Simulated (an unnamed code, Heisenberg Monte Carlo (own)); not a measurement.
# MnSb: the spin model worked by hand

Task: from a short table of exchange couplings for MnSb, derive the molecular field and what follows from it.

Program: the unnamed code. Level of theory: PBEsol; plane-wave spin-polarised DFT, collinear, PAW, exchange couplings from one run's states; PAW set soft_1. Results are calculated unless marked as measured.

The database entry behind the starting cell differs from later determinations by our own check (a about 0.5 % long), so it need not match the best structure at ambient conditions.

In doubt: couplings from runs with rigid moments are approximate, which bears on exchange couplings and what follows from them.

## 1. The starting structure

It takes space group P6_3/mmc (No. 194, hexagonal). The conventional cell has a = 4.150 Å, b = 4.150 Å, c = 5.780 Å, α = 90.00°, β = 90.00°, γ = 120.00°. Nearest to Mn lie 6 Sb at 2.80 Å and 2 Mn at 2.89 Å. Sb has 6 Mn at 2.80 Å nearest. Farther neighbours are not listed.

Structure file:

```cif
data_structure
_symmetry_space_group_name_H-M 'P6_3/mmc'
_symmetry_Int_Tables_number 194
_cell_length_a 4.1500
_cell_length_b 4.1500
_cell_length_c 5.7800
_cell_angle_alpha 90.000
_cell_angle_beta 90.000
_cell_angle_gamma 120.000
_cell_volume 86.21
loop_
_atom_site_label
_atom_site_type_symbol
_atom_site_symmetry_multiplicity
_atom_site_Wyckoff_symbol
_atom_site_fract_x
_atom_site_fract_y
_atom_site_fract_z
_atom_site_occupancy
Mn1 Mn 2 a 0.00000 0.00000 0.00000 1
Sb1 Sb 2 c 0.33333 0.66667 0.25000 1
```

## 2. What the run gave

File input.yaml:

```yaml
crystal:
  lattice:
    - [4.15, 0.0, 0.0]
    - [-2.075, 3.5940054257, 0.0]
    - [0.0, 0.0, 5.78]
  atoms:
    - { symbol: Mn, position: [0.0, 0.0, 0.0], spin: 3.4 }
    - { symbol: Mn, position: [0.0, 0.0, 0.5], spin: 3.4 }
    - { symbol: Sb, position: [0.3333333333, 0.6666666667, 0.25] }
    - { symbol: Sb, position: [0.6666666667, 0.3333333333, 0.75] }
magnetization:
  spin_polarized: true
kpoints:
  mp_grid: { grid: [12, 12, 8] }
  band_path:
    path:
      - [0.0, 0.0, 0.0]
      - [0.5, 0.0, 0.0]
      - [0.3333333333, 0.3333333333, 0.0]
      - [0.0, 0.0, 0.0]
      - [0.0, 0.0, 0.5]
      - [0.5, 0.0, 0.5]
      - [0.3333333333, 0.3333333333, 0.5]
    npoints: 11
hamiltonian:
  xc: pbesol
  pseudopotentials: { kind: paw, paw: { folder: soft_1 }, xc_functional: pbe }
scf:
  occupations: { method: fermi_dirac, width: 0.1 }
  lower_state_search: "off"
output:
  write_bands: true
  eigenstates:
    nscf_kmesh: { grid: [12, 12, 8] }
    top_band: c60
    exchange_couplings: { magnetic: [{ species: Mn }] }
checkpoint:
  read: ground.run
```

On the command line:

```sh
$ dft run input.yaml --threads 4 --pin off --max-ram 8192MiB --backend cpu --events-out ev --progress --plain --runs-dir out
```

Numbers of over 12 decimals in the logs are rounded to 6 here.

Output:

```text
[...]
k-point 0 ↑: bands = [... 26 lower, 9.4455, 9.4455, 10.1801, 10.1801, 11.5254, 12.4766, 12.4766, 14.2772, ... 7 higher]
  k-point 1 ↑: bands = [... 26 lower, 9.3934, 9.3934, 10.0939, 10.0939, 11.4462, 12.6122, 12.6122, 14.1039, ... 7 higher]
  k-point 2 ↑: bands = [... 26 lower, 9.2472, 9.2472, 9.9026, 9.9026, 11.2667, 12.9464, 12.9464, 13.1402, ... 7 higher]
  k-point 94 ↓: bands = [... 26 lower, 12.4963, 12.4963, 12.6839, 12.6839, 13.1261, 13.1261, 13.3809, 13.3809, ... 7 higher]
[key lines of the parts left out:]
SCF converged after 2 iterations
Magnetization: 6.6869 μB (33.3434 up, 26.6566 down)
Free energy (F): -20553.533421 eV
Fermi energy:    12.014188 eV
```

Elapsed: 22 min, on 4 threads of Arm Neoverse V1, shared host; peak memory 3.1 GiB; 86 min of CPU time.

This run about the ferromagnetic state, at constrained moments, gave the couplings below. The convention is E = −Σ J_ij e_i·e_j over ordered pairs of unit vectors, so every pair counts twice and J > 0 favours parallel moments. The Mn atoms that carry the moments see the same couplings, so one of them stands for all; s is +1 for neighbours whose moment is parallel in this state and −1 for opposed ones.

```tsv
distance (Å)	neighbours z	s	J (meV)
2.89	2	+1	15.5
4.15	6	+1	5.55
5.06	12	+1	-0.0846
5.78	2	+1	-4.62
7.12	12	+1	0.286
7.19	6	+1	-0.764
7.75	12	+1	1.71
8.30	6	+1	0.253
8.67	2	+1	-0.839
8.79	12	+1	-0.398
9.22	6	+1	0.777
9.22	6	+1	1.4
9.61	12	+1	-0.0985
10.11	12	+1	0.222
```

Shells beyond 10.11 Å are left out: from this cut on the running sum stays, over the next shells, within 2.5 % of the sum out to 11.4 Å, so closeness to the program's value is partly built in; the exercise shows the formula.

## 3. Mean-field temperature

Replace the neighbours of one spin by their thermal mean, ⟨e_j⟩ = s_j m ẑ. Since each pair enters the energy twice, the spin feels E = −h e_z with h = 2 J₀ m and J₀ = Σ z s J. A classical unit vector in this field has m = L(h/k_BT), and the Langevin function starts as L(x) ≈ x/3. A solution with m ≠ 0 first appears where 2 J₀/(3 k_BT) = 1.

| distance (Å) | z × s × J | term (meV) | running J₀ (meV) | 2 J₀/3k_B (K) |
| --- | --- | --- | --- | --- |
| 2.89 | 2 × (+1) × (15.5) | 31 | 31 | 240 |
| 4.15 | 6 × (+1) × (5.55) | 33.3 | 64.3 | 497 |
| 5.06 | 12 × (+1) × (-0.0846) | -1.02 | 63.3 | 490 |
| 5.78 | 2 × (+1) × (-4.62) | -9.24 | 54.0 | 418 |
| 7.12 | 12 × (+1) × (0.286) | 3.43 | 57.5 | 445 |
| 7.19 | 6 × (+1) × (-0.764) | -4.58 | 52.9 | 409 |
| 7.75 | 12 × (+1) × (1.71) | 20.5 | 73.4 | 568 |
| 8.30 | 6 × (+1) × (0.253) | 1.52 | 74.9 | 580 |
| 8.67 | 2 × (+1) × (-0.839) | -1.68 | 73.3 | 567 |
| 8.79 | 12 × (+1) × (-0.398) | -4.78 | 68.5 | 530 |
| 9.22 | 6 × (+1) × (0.777) | 4.66 | 73.1 | 566 |
| 9.22 | 6 × (+1) × (1.4) | 8.40 | 81.5 | 631 |
| 9.61 | 12 × (+1) × (-0.0985) | -1.18 | 80.4 | 622 |
| 10.11 | 12 × (+1) × (0.222) | 2.66 | 83.0 | 642 |

With k_B = 0.08617 meV/K: T = 2 × 83.02 / (3 × 0.08617) = 642 K. The program, summing all shells, gives 634 K.

## 4. Energies of other orders

The energy of a collinear order is −Σ z s J a spin, with the signs s of that order. Summed by program over every pair out to 11.4 Å, against the free energies of self-consistent runs at a smearing of 0.1 eV (meV a magnetic atom, above «ferro ++»; q in fractions of the reciprocal vectors of the smallest cell):

| typed order | from the couplings | self-consistent | largest moment (μB) |
| --- | --- | --- | --- |
| antiferro q=(0,0,1/2) +−+− | 62.6 | 42.0 | 3.35 |
| antiferro q=(0,1/2,0) +−−+ | 122 | 98.1 | 3.39 |
| antiferro +− | 85.5 | 101 | 3.35 |
| antiferro q=(0,1/2,1/2) +−+− | 79.2 | 107 | 3.31 |

## 5. What came out

```yaml
j0_from_the_table: 83.0 meV
mean_field_temperature_by_hand: 642 K
mean_field_temperature_of_the_program: 634 K
```

The table gives J₀ = 83.0 meV and a mean-field temperature of 642 K, 1.3 % from the program's value. Summed by distance, the neighbours at 4.15 Å support the order most, with 33.3 meV. The negative terms, 6 of 14, work against the order and lower J₀ by 22.5 meV together. The couplings miss the energies of the other orders by up to 49 %; leaving out the last 1 Å of pairs moves the sums by up to 0.243 meV. Fluctuations lower the estimate: 517 K by Tyablikov, 489 K by Monte Carlo (own code), smoothed heat-capacity peak and 549 K by its susceptibility peak, against 634 K in mean field.

To bear in mind: In sibling runs with other settings (the kind of rotation and strain; 7 of 7 at rigid moments) the mean-field temperature, where this order stays the lowest by its couplings, runs from 583 to 660 K; it is not, or not firmly, in 1 (isotropic strain -4 %). This exercise is set only for crystals whose listed pairs give the program's mean-field value within 4 %, so that agreement is no test of the method. Temperatures are for classical spins of fixed length. The cell is a database entry; whether it is the phase that this substance takes at low temperature was not checked, so the results belong to this structure alone. The program's own search for lower states was off in the run that this rests on.

[Logs and program files are shortened in this print: banners, set-up blocks, solver, clock and traceback lines can be left out without a mark of their own.]

[Logs are printed without paths, hosts, clocks, repeated set-up lines and the standing remarks that a program may print on its own settings, such as how far it seeks lower states.]

[Hosts, paths, dates, database ids (printed as entryN), source tags and the programs' standing remarks are cut or masked in the printed files.]

[Where a cell is said to come from a database of computed structures, the database is the Materials Project.]
